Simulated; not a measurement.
# The vacancy V_Mg in MgS (F-43m) at charge −1, part 2 of 2

Aim: the structure, spin and electronic states of V_Mg in MgS (F-43m) with charge −1. The model is a cell of 54 host atoms with 1 Mg taken out.

Plane-wave PAW DFT, r2SCAN; relaxation and single points of a defect supercell at fixed charge in a uniform background.

So far: The starting structure; Relaxing the atoms, r2SCAN.

## (3) Single point

Level of this step: plane-wave PAW DFT, r2SCAN; single point of a charged defect supercell on the structure relaxed with r2SCAN; PAW set soft_1.

Defect states can disperse in a cell of this size, so the energy is taken again at a 2×2×2 shifted mesh, on the relaxed structure. This run also reports how far each state near the gap is spread, and the spin density at the nuclei.

The sampling is now a 2×2×2 shifted mesh.

The input, qm1_M1.point/input.yaml:

```yaml
crystal:
  checkpoint: "../qm1_M1.relax_smeared.run"
  host: checkpoint
total_charge: -1
basis:
  ecutwfc: 500
  xc_grid: 2
hamiltonian:
  xc: r2scan
  pseudopotentials: { kind: paw, paw: { folder: soft_1 } }
kpoints:
  mp_grid: { grid: [2, 2, 2], shift: [0.5, 0.5, 0.5] }
magnetization:
  spin_polarized: true
  initial_magnetization: 1
  spin_locking: { lock_magnetization: hard }
scf:
  occupations: { method: fermi_dirac, width: 0.01 }
  max_iter: 60
output:
  forces: true
  eigenvalues: true
  charged_corrections:
    epsilon: 4.14
    static_epsilon: 6.73
    defect_position: [0.333333, 0.666667, 0.666667]
  eigenstates: { localisation: true }
  populations: true
  efg: {}
checkpoint:
  read: "../qm1_M1.relax_smeared.run"
  write: "../qm1_M1.point.run"
  compress: false
  write_wavefunctions: false
  write_every: 100000
```

Command:

```sh
dft run input.yaml --threads 4 --pin off --max-ram 15073MiB --backend cpu --events-out ev --progress --plain --runs-dir out
```

Numbers of over 12 decimals in the logs are rounded to 6 here.

The program printed:

```text
[...]
crystal.checkpoint: the structure is that of <dir>, a `relax` run, at its step 6: its result, under r2scan at a charge of -1 e; 53 atoms read, 0 with a starting moment; crystal.structure_sha256 for this input is
[...]
Crystal: 53 atoms, lattice volume = 1226.153 Å³
Basis set: ecut = 500 eV, 30923 PW (Γ), exchange–correlation on 180×180×180 points (8 copies of the dense FFT grid, shifted against one another)
Bands: 265, of which v1, the nominal top of the filled ones, is band 212 counted from 1 (211 counted from 0)
Symmetry: 1 space group operations
[...]
k-points: 4 of 8 (time reversal used)
[...]
Stability of the state it starts from, as read at its close in the collinear treatment: not read, because the mixer in use, unlike msr1, does not test its closes by its own steps (another_mixer); its run was given moments
Starting moments: Σ|m| = 1 μB on 53 of 53 sites; this step starts from the density that it was given
[...]
SCF iter   1: F=—  HF=-74622.305918 eV  |F-HF|=—  |Δ(HF+E_count)|=         —  Δρ=4.39e-3 (↑4.56e-4 ↓4.39e-3)  dr2=8.43e-1  dr2_τ=4.25e-3  dr2_m=5.43e-2  M=1.000 μB ∫|m|=1.143 μB  β_m=1.20  ethr=1.99e-4  ⟨swp⟩=9.8  Hψ=14421  notcnv=0  defer=5
[...]
spin=Collinear: Kerker preconditioning applied to the charge; magnetization (m = ρ↑ − ρ↓) channel mixes plain (no charge-response kernel on spin).
SCF iter   2: F=—  HF=-74622.429896 eV  |F-HF|=—  |Δ(HF+E_count)|=   1.24e-1  Δρ=5.15e-3 (↑1.69e-3 ↓5.15e-3)  dr2=2.26e0  dr2_τ=2.57e-3  dr2_m=3.55e-2  M=1.000 μB ∫|m|=1.151 μB  β_m=1.20  ethr=1.99e-4  ⟨swp⟩=2.6  Hψ=3319  notcnv=0  defer=71  κ⁻¹=1.0e0(r=1)
[...]
SCF iter  19: F=-74622.278471 eV  HF=-74622.278471 eV  |F-HF|=1.20e-8  |Δ(HF+E_count)|=   2.07e-9  Δρ=3.16e-7 (↑2.59e-7 ↓3.16e-7)  dr2=3.98e-9  dr2_τ=3.35e-11  dr2_m=2.36e-10  M=1.000 μB ∫|m|=1.111 μB  ethr=5.71e-12  ⟨swp⟩=3.8  Hψ=5132  notcnv=0
SCF 1 converged in 19 iterations: F = -74622.278471 eV  dr2 = 3.98e-9
[...]
this state was not tested for a lower state beside it, because the mixer in use, unlike msr1, does not test its closes by its own steps (another_mixer; see scf.mixing.algorithm and scf.lower_state_search)
SCF converged after 19 iterations
Magnetization: 1.0000 μB (212.0000 up, 211.0000 down)
Absolute magnetization: 1.1097 μB (∫|ρ↑−ρ↓|, with the PAW one-centre terms)
[...]
Per-site moments (μB) at R_I (Å): [(1.453671781758207e-6, 1.009168), (-3.992311174956888e-5, 1.013235), (7.85242031476991e-6, 1.009632), [... 50 left out ...]
Free energy (F): -74622.278471 eV
[...]
Internal energy: -74622.268731 eV  (E = F + TS)
E sigma→0 (E₀):  -74622.273601 eV
Entropy (-TS):   -0.009740 eV (-0.184 meV/atom)
Fermi energy:    3.407755 (↑ 5.132034, ↓ 3.407755) eV
[...]
--- Forces (eV/Å), atoms counted from 1 ---
  atom   1  Mg     0.01501056     0.00404693     0.00604970
  atom   2  S     -0.01254910    -0.00724515    -0.00728222
  [... 2 atoms left out ...]
  atom   5  Mg    -0.00061088    -0.00149305    -0.02329114
  [... 7 atoms left out ...]
  atom  13  Mg    -0.00983581    -0.00722659     0.00759058
  [... 4 atoms left out ...]
  atom  18  S     -0.01650439     0.00562181     0.00838622
  [... 2 atoms left out ...]
  atom  21  Mg    -0.02417065    -0.00121956    -0.00119162
  [... 1 atom left out ...]
  atom  23  Mg     0.04627648    -0.06683569     0.04563872
  [... 6 atoms left out ...]
  atom  30  S      0.03638394    -0.01125694     0.03492300
  atom  31  Mg     0.04088404     0.04675603    -0.05514079
  [... 2 atoms left out ...]
  atom  34  S      0.00761150     0.00701845    -0.01666410
  atom  35  S     -0.03101809    -0.00178870    -0.02894452
  [... 16 atoms left out ...]
  atom  52  Mg    -0.05461273     0.04723585     0.04066156
  [... 1 atom left out ...]
  max |Σ_I F_I| component: 1.26e-2 eV/Å
--- PAW observables at the nuclei: V_zz in 10²¹ V/m², potentials from the cell's mean, atoms counted from 1 ---
  [... 8 lines on atoms farther from the defect left out ...]
  atom   5  Mg V_zz =    -0.597253   η = 0.3407   by run symmetry: allowed
            electrostatic potential = -1099.362764 V   contact ρ = 7812.694587 e/Å³   contact ρ_s (e/Å³): all electrons -0.035794, valence -0.034041
  [... 14 lines on atoms farther from the defect left out ...]
  atom  13  Mg V_zz =    -0.574659   η = 0.2348   by run symmetry: allowed
[...]
atom  18  S  V_zz =    +4.148126   η = 0.0538   by run symmetry: allowed
[...]
atom  21  Mg V_zz =    -0.595411   η = 0.3442   by run symmetry: allowed
[...]
atom  23  Mg V_zz =    -1.044045   η = 0.0846   by run symmetry: allowed
[...]
atom  30  S  V_zz =    +5.129761   η = 0.0619   by run symmetry: allowed
[...]
atom  31  Mg V_zz =    -1.041237   η = 0.0686   by run symmetry: allowed
[...]
atom  34  S  V_zz =    +4.198988   η = 0.0528   by run symmetry: allowed
[...]
atom  35  S  V_zz =    -1.252078   η = 0.0113   by run symmetry: allowed
[...]
atom  52  Mg V_zz =    -1.041667   η = 0.0668   by run symmetry: allowed
[...]
--- Charged-cell corrections in eV (Makov–Payne, q = -1.000 e, ε = 4.140 of the electrons, 6.730 with the ions) ---
[...]
E_corr1          = +0.469295  (monopole, q²α_M/2εL)
  F Makov-Payne    = n/a  (the rows are of the electrons' constant alone; dft place-levels tells what screens the charge)
[...]
--- Band table (eV; the first three rows and the last of 8) ---
[...]
[... further k-points left out ...]
--- Löwdin populations: 53 sites ---
  site symbol       q [e]    m [muB]
     0     Mg      8.5689     0.0000
     1      S      7.3254    -0.0000
  [... 2 atoms left out ...]
     4     Mg      8.5676    -0.0023
  [... 7 atoms left out ...]
    12     Mg      8.5674    -0.0022
  [... 4 atoms left out ...]
    17      S      7.1573     0.2633
  [... 2 atoms left out ...]
    20     Mg      8.5675    -0.0023
  [... 1 atom left out ...]
    22     Mg      8.5704    -0.0008
  [... 6 atoms left out ...]
    29      S      7.1392     0.2981
    30     Mg      8.5703    -0.0006
  [... 2 atoms left out ...]
    33      S      7.1565     0.2650
    34      S      7.2613     0.0840
  [... 16 atoms left out ...]
    51     Mg      8.5703    -0.0006
  [... 1 atom left out ...]
  spilling = 0.007351 (of n_electrons = 423.000000)
```

The job ended after 6.6 min (4 threads of Arm Neoverse V2, shared host; peak memory 8.1 GiB).

Reading the cycles: dr2 is the Hartree energy of the density residual (eV), the measure of convergence; HF is the Harris–Foulkes estimate of the energy, which meets the free energy F at convergence.

Under r2SCAN at a 2×2×2 shifted mesh the largest force component on this structure is 0.07 eV/Å.

States next to the filling edge at the first k-point, on the run's own zero (eigenstates.tsv). The participation number counts the atoms that a state is spread over, of 53; bands count from 0.

```csv
spin,band,energy (eV),occupation,participation,largest share on,share
down,204,2.432,1.00,16.0,S30,0.14
down,205,2.483,1.00,20.2,S45,0.10
down,206,2.486,1.00,17.9,S4,0.12
down,207,2.594,1.00,8.3,S35,0.30
down,208,2.594,1.00,8.2,S35,0.30
down,209,3.301,1.00,2.8,S35,0.58
down,210,3.428,0.11,3.5,S18,0.39
down,211,3.439,0.04,3.5,S30,0.50
down,212,7.114,0.00,51.3,Mg7,0.02
down,213,7.583,0.00,47.6,Mg3,0.03
down,214,7.586,0.00,48.2,Mg7,0.03
up,206,2.450,1.00,21.4,S4,0.10
up,207,2.562,1.00,9.6,S35,0.26
up,208,2.564,1.00,9.5,S35,0.27
up,209,2.920,1.00,4.6,S30,0.42
up,210,2.955,1.00,4.4,S18,0.34
up,211,3.103,1.00,2.4,S35,0.64
up,212,7.104,0.00,51.4,Mg48,0.02
up,213,7.578,0.00,47.8,Mg3,0.03
up,214,7.581,0.00,48.2,Mg7,0.03
up,215,7.582,0.00,48.2,Mg44,0.03
up,216,7.992,0.00,45.5,Mg48,0.04
```

Valence electrons by atom (Löwdin), nearest atoms first, with the excess over far atoms of the same element, which can also hold differences between inequivalent host sites (the log counts sites from 0):

```csv
atom,distance from the centre (Å),electrons,excess
S35,2.41,7.261,-0.057
S18,2.53,7.157,-0.161
S34,2.53,7.156,-0.162
S30,2.58,7.139,-0.179
Mg52,3.93,8.570,0.002
Mg31,3.93,8.570,0.002
Mg23,3.93,8.570,0.002
Mg5,3.96,8.568,-0.001
```

The largest moments in the atoms' spheres: S30 0.18, S34 0.16, S18 0.16, S35 0.05, S20 0.02, S41 0.02 μB.

Contact couplings A = (2/3) μ0 ge μB gN μN ρs / (2S h), for each element's most abundant magnetic isotope:

```csv
atom,isotope,distance from the centre (Å),contact spin density (e/Å³),A (MHz)
S30,33S,2.58,0.498,25.4
S34,33S,2.53,0.468,23.8
S18,33S,2.53,0.467,23.8
S35,33S,2.41,0.158,8.0
S20,33S,6.16,0.0494,2.5
S41,33S,6.16,0.0491,2.5
S49,33S,6.17,0.0422,2.1
Mg46,25Mg,3.98,-0.0409,1.7
Mg25,25Mg,3.98,-0.0408,1.7
Mg29,25Mg,4.02,-0.0368,1.5
```

From the caveats of place-levels on the r2SCAN run of this state at a 2×2×2 shifted mesh, each cut to its opening words:

- charge −1 (1 μB): its alignment with the host at atomic sites is doubtful: the mean over the far sites moves by +0.0502 eV from their farther parts to their nearer, more than [...]
- charge −1 (1 μB): flagged: stability check not made

## (4) What came out

```json
{"charge": "−1", "total moment": "1.00 μB, locked in the input", "energy gained in the first finished relaxation of this state as set up": "0.62 eV, from the randomly displaced start", "largest displacement from the ideal sites": "0.13 Å", "atoms nearest to the centre": "S 2.41, S 2.53, S 2.53, S 2.58, Mg 3.93, Mg 3.93, Mg 3.93, Mg 3.96, Mg 3.96, Mg 3.98, Mg 3.98, Mg 3.98, Mg 3.98, Mg 3.99 Å", "correction by place-levels, image charge and alignment (r2SCAN)": "0.49 eV", "states at the filling edge": "filled in part", "largest moment in an atom's sphere": "0.18 μB on S30"}
```

**Reading.** At charge −1 the cell relaxes by 0.62 eV from its start (a figure that depends in part on that start) in its first finished relaxation; after the last one (r2SCAN) atoms stand up to 0.13 Å from the ideal sites. place-levels (r2SCAN) holds charge −1 at 1 μB, and puts (0/−1) at 0.95 eV and (−1/−2) at 1.68 eV above the valence top, with a gap of 4.14 eV. The energy fell by 0.623 eV from the randomly displaced start; against the sites as typed, S30 ends farthest off, by 0.13 Å, once the mean shift is taken out. Against a neutral run at the same places, place-levels reads the difference in charge as narrow (1.54 Å where it is widest against the cell, wide from 1.70 Å); the carrier so read can be that of either run. Under r2SCAN at a 2×2×2 shifted mesh, some levels at the filling edge are filled in part, under a smearing of 0.01 eV. Fixed occupations did not converge here, and a width of 0.01 eV did. What this leaves open: r2SCAN makes the gap too small and tends to spread out bound carriers.

[Logs are printed without paths, hosts, clocks, repeated set-up lines and the standing remarks that a program may print on its own settings, such as how far it seeks lower states.]

[Hosts, paths, dates, database ids (printed as entryN), source tags and the programs' standing remarks are cut or masked in the printed files.]

[A defect's name tells the site on which it was built; relaxed atoms can leave that site.]

[For some hosts the program warned that the k-mesh of the response run may be too coarse for force constants and the static dielectric constant; such warnings are not shown here.]
